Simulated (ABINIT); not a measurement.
Two runs on NaHO (P4/nmm).

It takes space group P4/nmm (No. 129, tetragonal). The conventional cell has a = 4.410 Å, b = 4.410 Å, c = 3.215 Å, α = 90.00°, β = 90.00°, γ = 90.00°. Nearest to Na lie 4 O at 2.33 Å. Nearest to H lie 1 O at 0.97 Å. Nearest to O lie 2 H at 0.97 to 2.25 Å and 4 Na at 2.33 Å. Farther neighbours and most contacts between anions are not listed.

```
Na H O
1.0
     4.41035    0.00000    0.00000
     0.00000    4.41035    0.00000
     0.00000    0.00000    3.21539
Na H O
2 2 2
Direct
  0.00000 0.00000 0.00000
  0.50000 0.50000 0.00000
  0.00000 0.50000 0.53568
  0.50000 0.00000 0.46432
  0.00000 0.50000 0.23524
  0.50000 0.00000 0.76476
```

The cell and positions are those that the Materials Project relaxed with its own functionals (PBE, PBE+U or r2SCAN), kept fixed.

The first (ABINIT, G0W0 on LDA, norm-conserving files, 2×2×4 mesh, 57 bands, screening to 106.1 eV, Godby-Needs plasmon pole) moved the gap on the mesh from 3.19 eV to 6.17 eV.

**Question.** What gap does the second give (ABINIT, evGW0 on LDA, norm-conserving files, 2×2×4 mesh, 57 bands, screening to 106.1 eV, Godby-Needs plasmon pole, carried to self-consistency)?

6.64 eV, that is +0.47 eV from the first. Updating the levels in G widens the gap a little.

The 2×2×4 mesh is coarse for this cell, which bears on the long-range parts of exchange and screening.

Wall times in the study that this comes from, which may hold more runs than are used here (ABINIT, LDA, NaHO, 6 atoms, cutoff 38 Ha), all on 4 MPI ranks of Intel Xeon Platinum 8259CL at 2.50GHz (Skylake/Cascade Lake), shared host:

| run | k-mesh | bands | screening cutoff | frequencies | runs | wall time |
| --- | --- | --- | --- | --- | --- | --- |
| SCF | 6×6×6 | – | – | – | 1 | 70 s |
| states at fixed density | 2×2×4 | 61 | – | – | 1 | 30 s |
| screening | 2×2×4 | 57 | 3.9 Ha | plasmon pole | 1 | 28 s |
| G0W0 self-energy | 2×2×4 | 57 | 3.9 Ha | plasmon pole | 1 | 7 s |
| evGW0 self-energy, one cycle | 2×2×4 | 57 | 3.9 Ha | plasmon pole | 3 | 73 to 80 s each |

Each time is that of one step. Some steps read the files of earlier runs, which need not all be listed here.

[Paths, hosts, dates, memory and timing lines, banners, echoed tables and standing remarks are left out of the program output.]

[Logs are printed without paths, hosts, clocks, repeated set-up lines and the standing remarks that a program may print on its own settings, such as how far it seeks lower states.]

[Runs of the session that timed out or met a known fault of the program may be left out.]

[Hosts, paths, dates, database ids (printed as entryN), source tags and the programs' standing remarks are cut or masked in the printed files.]

[G0W0 gaps are taken among the corrected bands and points alone; a level outside them can change the order at an edge.]

[Where the unnamed code stands beside ABINIT at settings called matched, ABINIT's density can come from a denser mesh and the files from another edition; pairs whose starting gaps differed by over 0.03 eV were left out, so agreement reads better than it is.]
